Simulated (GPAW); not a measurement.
# Calculated records

## O K ELNES/XANES of BaPbO3 (C2/m) from DFT

It takes space group C2/m (No. 12, monoclinic). The conventional cell has a = 8.531 Å, b = 8.481 Å, c = 6.012 Å, α = 90.00°, β = 134.65°, γ = 90.00°. Nearest to Pb lie 6 O at 2.15 Å. Nearest to Ba lie 12 O at 2.71 to 3.36 Å. Nearest to O lie 2 Pb at 2.15 Å and 4 Ba at 2.80 to 3.24 Å. Nearest to O lie 2 Pb at 2.15 Å and 4 Ba at 2.71 to 3.36 Å. O has 2 Pb at 2.15 Å and 4 Ba at 2.85 to 3.18 Å nearest. Farther neighbours and most contacts between anions are not listed.

- method: X-ray absorption from dipole matrix elements to empty bands, plane-wave PAW LDA (and 1 further level or step)
- program: GPAW 26.7.0
- settings of one run: absorber element O, edge K, core hole XCH, cutoff 500 eV, 4×4×4 k-mesh, smearing width 0.1 eV, charge keyword -1 e, hole distance 6.012 Å, k mesh spectrum 5×4×4, empty bands 95, core width tabulated 0.1559 eV
- cost: 6 runs, 6.6 min in all on 4 MPI ranks of Arm Neoverse V2, shared host (the runs of this entry)
- notes: 1 further run of this session is left out of this account as redundant. The unit cell’s mesh shows no gap over 0.35 eV. That is right for a metallic compound; for a small-gap or correlated insulator it would be the fault of the functional or of the assumed magnetic order, and the hole would be screened too well. The holes are only 6.0 Å apart, so the shape is probably not converged with cell size; no larger cell was run here. The mesh is coarse (0.32 Å⁻¹ between points), so small maxima may be mesh ripples. The structure is a published determination, not relaxed.
- absorber and edge: O K, atom 5 of the ground-state input (counted from 1)
- surroundings: 2 Pb at 2.15 Å (bent, 164°, site symmetry 2)
- highest intensity below 16 eV: 4.3 eV above the zero, height 2.42
- photon energy of the zero, with the added terms: 523.9 eV (raw 532.8 eV; LDA puts this hole about 4 eV below PBE, itself good to a few eV)

The O K edge of atom 5, with 2 Pb at 2.15 Å (bent, 164°, site symmetry 2), has its highest intensity of the first 16 eV at 4.3 eV above the zero, near 528 eV in photon energy (LDA puts this hole about 4 eV below PBE, itself good to a few eV), 2.4 times the mean level of the first 20 eV (Gaussian full width 0.9 eV up to 4 eV, rising linearly to 3.5 eV at 25 eV). The O K spectra of the 3 sites differ in shape by up to 7 % r.m.s. after the best shift, and their zeros spread over 0.05 eV.

[Hosts, paths, dates, database ids (printed as entryN), source tags and the programs' standing remarks are cut or masked in the printed files.]

[Lists of maxima count a maximum above −3 eV only where it reaches 4 % of the highest in the window and stands out from its surroundings by 2 % of it (1.5 % where it reaches 55 %); shoulders and weaker maxima are passed over, and of the rest the first, up to two pre-edge ones and the few strongest are named.]
